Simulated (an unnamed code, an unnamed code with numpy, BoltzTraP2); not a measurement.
# LiC: deformation potentials from strained cells, part 2 of 2

What does a small strain do to the gap and valleys of LiC?

unnamed code; DFT PBEsol, scalar-relativistic, plane waves, PAW.

So far. Step 5 (Strained cell: uniform, -0.5 %): The pressure is -1.26 GPa.

### Step 10. Strained cell: along z, +0.5 %

A stretch along z gives the potentials and stresses for that axis.

The cell differs from the one that the last finished run ended in (a 4.061 → 4.078 Å, b 4.061 → 4.078 Å, c 4.061 → 4.078 Å, α 126.6 → 126.8°).

Contents of input.yaml:

```yaml
crystal:
  lattice:
    - [-1.826, 2.4156, 2.730786]
    - [1.826, -2.4156, 2.730786]
    - [1.826, 2.4156, -2.730786]
  atoms:
    - { symbol: Li, position: [0.7382793381, 0.2382793381, 0.5] }
    - { symbol: Li, position: [0.2617206619, 0.7617206619, 0.5] }
    - { symbol: C, position: [0.1302225076, 0.0, 0.1302225076] }
    - { symbol: C, position: [0.8697774924, 0.0, 0.8697774924] }
kpoints:
  mp_grid: { grid: [6, 6, 6] }
hamiltonian:
  xc: pbesol
scf:
  occupations: { method: gaussian, width: 0.01 }
  n_extra_bands: 7
output:
  forces: true
  stress: true
  eigenvalues: true
  eigenstates:
    kpoints:
      - [0.0, 0.0, 0.0]
      - [0.5, 0.5, 0.0]
      - [0.0, 0.0, 0.5]
      - [0.5, 0.0, 0.5]
      - [0.0, 0.5, 0.0]
      - [0.25, 0.25, 0.25]
  write_potential: true
  volumetric_format: npy
relax:
  adjacent_minimum: "off"
  f_tol: 0.002
  max_steps: 30
```

The run is started by

```
$ dft run input.yaml --threads 2 --pin off --max-ram 5120MiB --backend cpu --events-out ev --progress --plain --runs-dir out
```

Numbers of over 12 decimals in the logs are rounded to 6 here.

What it wrote:

```text
[...]
Crystal: 4 atoms, lattice volume = 48.181 Å³
Basis set: ecut = 420 eV, 927 PW (Γ), exchange–correlation on 60×60×60 points (8 copies of the dense FFT grid, shifted against one another)
Bands: 14, of which v1, the nominal top of the filled ones, is band 7 counted from 1 (6 counted from 0)
Symmetry: 8 space group operations
[...]
k-points: 46 of 216
[...]
--- Relaxed structure (3 steps of the walk, 3 accepted, 0 SCFs on fresh bases) ---
  F+E_penalty+E_count = -899.09827035 eV   max|allowed force component| = 1.179e-5 eV/Å
  atoms:
    - { symbol: Li, position: [0.738066, 0.238066, 0.500000] }
    - { symbol: Li, position: [0.261934, 0.761934, 0.500000] }
    - { symbol: C, position: [0.130231, 0, 0.130231] }
    - { symbol: C, position: [0.869769, 0, 0.869769] }
[key lines of the parts left out:]
SCF converged after 7 iterations
Free energy (F): -899.098270 eV
Fermi energy:    2.501116 eV
P = ⅓ Tr σ = -2.0075 GPa (-20.075 kbar)
```

Wall time 2.8 s (2 threads of Arm Neoverse V2, shared host); peak memory 0.32 GiB; 5.3 s of CPU time.

From the run's Fermi level; bands 1 to 7 are filled. Levels at the listed points:

```tsv
k1	k2	k3	band 5 (eV)	band 6 (eV)	band 7 (eV)	band 8 (eV)	band 9 (eV)	band 10 (eV)
0	0	0	-3.476	-2.049	-1.911	1.634	4.826	5.816
0.5	0.5	0	-3.592	-3.075	-1.791	1.743	3.772	8.448
0	0	0.5	-3.592	-3.075	-1.791	1.743	3.772	8.448
0.5	0	0.5	-4.318	-2.518	-2.463	1.895	5.591	6.371
0	0.5	0	-4.318	-2.518	-2.463	1.895	5.591	6.371
0.25	0.25	0.25	-3.768	-3.394	-1.595	2.378	4.143	7.663
```

### Step 11. Strained cell: along z, -0.5 %

The opposite sign, so that central differences cancel the even orders.

The cell differs from the one that the last finished run ended in (a 4.078 → 4.059 Å, b 4.078 → 4.059 Å, c 4.078 → 4.059 Å, α 126.8 → 126.5°, β 107.3 → 107.0°, γ 95.9 → 96.5°).

Edit input.yaml of step 10 so:

```diff
@@ -2,5 +2,5 @@
   lattice:
-    - [-1.826, 2.4156, 2.730786]
-    - [1.826, -2.4156, 2.730786]
-    - [1.826, 2.4156, -2.730786]
+    - [-1.826, 2.4156, 2.703614]
+    - [1.826, -2.4156, 2.703614]
+    - [1.826, 2.4156, -2.703614]
   atoms:
```

What it wrote:

```text
[...]
Crystal: 4 atoms, lattice volume = 47.701 Å³
Basis set: ecut = 420 eV, 919 PW (Γ), exchange–correlation on 60×60×60 points (8 copies of the dense FFT grid, shifted against one another)
Bands: 14, of which v1, the nominal top of the filled ones, is band 7 counted from 1 (6 counted from 0)
Symmetry: 8 space group operations
[...]
k-points: 46 of 216
[...]
--- Relaxed structure (3 steps of the walk, 3 accepted, 0 SCFs on fresh bases) ---
  F+E_penalty+E_count = -899.10519005 eV   max|allowed force component| = 8.537e-6 eV/Å
  atoms:
    - { symbol: Li, position: [0.738435, 0.238435, 0.500000] }
    - { symbol: Li, position: [0.261565, 0.761565, 0.500000] }
    - { symbol: C, position: [0.130213, 0, 0.130213] }
    - { symbol: C, position: [0.869787, 0, 0.869787] }
[key lines of the parts left out:]
SCF converged after 7 iterations
Free energy (F): -899.105190 eV
Fermi energy:    2.549561 eV
P = ⅓ Tr σ = -1.6886 GPa (-16.886 kbar)
```

Elapsed: 2.8 s, on 2 threads; peak memory 0.32 GiB; 5.3 s of CPU time.

From the run's Fermi level; bands 1 to 7 are filled. Levels at the listed points:

```tsv
k1	k2	k3	band 5 (eV)	band 6 (eV)	band 7 (eV)	band 8 (eV)	band 9 (eV)	band 10 (eV)
0	0	0	-3.48	-2.023	-1.918	1.645	4.796	5.864
0.5	0.5	0	-3.591	-3.069	-1.809	1.767	3.797	8.477
0	0	0.5	-3.591	-3.069	-1.809	1.767	3.797	8.477
0.5	0	0.5	-4.328	-2.501	-2.462	1.864	5.645	6.439
0	0.5	0	-4.328	-2.501	-2.462	1.864	5.645	6.439
0.25	0.25	0.25	-3.78	-3.407	-1.604	2.415	4.172	7.821
```

### Step 12. Deformation potentials

Levels of different cells share no zero. Differences between bands need none; single edges are taken against the potential at the nuclei and a deep semicore band.

This step: DFT PBEsol, scalar-relativistic, plane waves, PAW (unnamed code with numpy post-processing).

Numbers from this step:

| Item | Value |
| --- | --- |
| conduction volume potential | 4.604 eV, from the deepest semicore band |
| valence volume potential | 2.732 eV, from the deepest semicore band |
| longitudinal constants | 66.8, 151.3, 77.8 GPa, along x, y and z of the run's Cartesian frame, ions relaxed |
| modulus for uniform scaling (Voigt) | 38.2 GPa |
| bulk modulus | 34.1 GPa |
| volume deformation potential of the gap | 1.872 eV, dE_gap/dlnV |
| pressure coefficient of the gap | -59.7 meV/GPa |

Central differences at +-0.005; hydro per unit volume strain; mean over a degenerate set; potential at the nuclei: smooth potential under a Gaussian of 0.2 Å, mean over atoms; neither reference gives absolute potentials. Deformation, by row:

```tsv
strain	band	point	kx (Å⁻¹)	ky (Å⁻¹)	kz (Å⁻¹)	dE/d(strain), from the electrostatic potential at the nuclei (eV)	the same from the deepest semicore band (eV)	lowest branch less the mean (eV)	highest branch less the mean (eV)
hydro	conduction	Γ	0	0	0	3.517	4.604	-	-
hydro	conduction	T	0.86	-0.65	0	2.681	3.768	-	-
hydro	conduction	R	0.86	0	-0.578	3.515	4.603	-	-
hydro	valence	W	0.86	-0.65	-0.578	1.645	2.732	-	-
xx	conduction	Γ	0	0	0	6.283	7.317	-	-
xx	conduction	T	0.86	-0.65	0	3.328	4.362	-	-
xx	conduction	R	0.86	0	-0.578	3.739	4.773	-	-
xx	valence	W	0.86	-0.65	-0.578	1.068	2.102	-	-
yy	conduction	Γ	0	0	0	2.973	4.052	-	-
yy	conduction	T	0.86	-0.65	0	4.746	5.825	-	-
yy	conduction	R	0.86	0	-0.578	1.455	2.534	-	-
yy	valence	W	0.86	-0.65	-0.578	0.559	1.639	-	-
zz	conduction	Γ	0	0	0	1.281	2.436	-	-
zz	conduction	T	0.86	-0.65	0	-0.058	1.096	-	-
zz	conduction	R	0.86	0	-0.578	5.367	6.521	-	-
zz	valence	W	0.86	-0.65	-0.578	3.211	4.366	-	-
```

One per cent more volume, by uniform scaling, moves the gap of 3.24 eV by +19 meV.

### Step 13. Summary of results

| Item | Value |
| --- | --- |
| conduction volume potential | 4.604 eV, from the deepest semicore band |
| valence volume potential | 2.732 eV, from the deepest semicore band |
| longitudinal constants | 66.8, 151.3, 77.8 GPa, along x, y and z of the run's Cartesian frame, ions relaxed |
| modulus for uniform scaling (Voigt) | 38.2 GPa |
| bulk modulus | 34.1 GPa |
| volume deformation potential of the gap | 1.872 eV, dE_gap/dlnV |
| pressure coefficient of the gap | -59.7 meV/GPa |

In words: The gap changes by 1.87 eV per unit of uniform volume strain, and by -60 meV per GPa of hydrostatic pressure. Uniform shrinking of the cell narrows the gap. Pressure strains the axes unevenly, so the pressure coefficient follows from the strain along each axis and is not the volume potential over the bulk modulus. Differences between bands need no reference. Shifts of a single edge depend on the reference, and neither one used here is absolute. The cell is held at the given size, where this functional leaves a pressure of -1.9 GPa; gaps, masses and elastic constants belong to that cell. Principal masses come from a fit over all directions and scatter against single directions by up to about 15 % where the bands are not parabolic. Below cubic symmetry pressure strains the axes unequally, so the pressure coefficient is built from the potentials along the axes and differs from −a/B.

[Launcher and loader lines and one remark on files are left out of these logs.]

[Logs are printed without paths, hosts, clocks, repeated set-up lines and the standing remarks that a program may print on its own settings, such as how far it seeks lower states.]

[Hosts, paths, dates, database ids (printed as entryN), source tags and the programs' standing remarks are cut or masked in the printed files.]
